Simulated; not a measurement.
# Calculated records

```json
{"subject": "YNi: parallel and opposed starts", "lattice_ang": [[4.114, 0.0, 0.0], [0.0, 5.501, 0.0], [-0.0062, 0.0, 7.14]], "atoms": [["Y", 0.751, 0.868, 0.819], ["Y", 0.249, 0.368, 0.681], ["Y", 0.249, 0.132, 0.181], ["Y", 0.751, 0.632, 0.319], ["Ni", 0.755, 0.378, 0.963], ["Ni", 0.245, 0.878, 0.537], ["Ni", 0.245, 0.622, 0.037], ["Ni", 0.755, 0.122, 0.463]], "method": "PBEsol; plane-wave spin-polarised DFT, collinear, default PAW files, self-consistent single point (and 1 further level or step)", "program": "unnamed code", "settings_of_one_run": "cutoff 420 eV, 12×8×6 k-mesh, Fermi-Dirac occupations, smearing width 0.15 eV, start orbitals atoms, PAW set soft 2", "cost": "2 runs, 5.6 min in all on 4 threads of Intel Xeon 6975P-C (Granite Rapids), shared host (the runs of this entry)", "notes": "The program’s warnings: seeded moment not kept. Functional: PBEsol. The cell is a database entry; whether it is the phase that this substance takes at low temperature was not checked, so the results belong to this structure alone.", "results": {"lowest_state_found": "non-magnetic", "starts_that_kept_a_moment": "0 of 2"}}
```

[Logs and program files are shortened in this print: banners, set-up blocks, solver, clock and traceback lines can be left out without a mark of their own.]

[Logs are printed without paths, hosts, clocks, repeated set-up lines and the standing remarks that a program may print on its own settings, such as how far it seeks lower states.]

[Hosts, paths, dates, database ids (printed as entryN), source tags and the programs' standing remarks are cut or masked in the printed files.]

[Where a cell is said to come from a database of computed structures, the database is the Materials Project.]
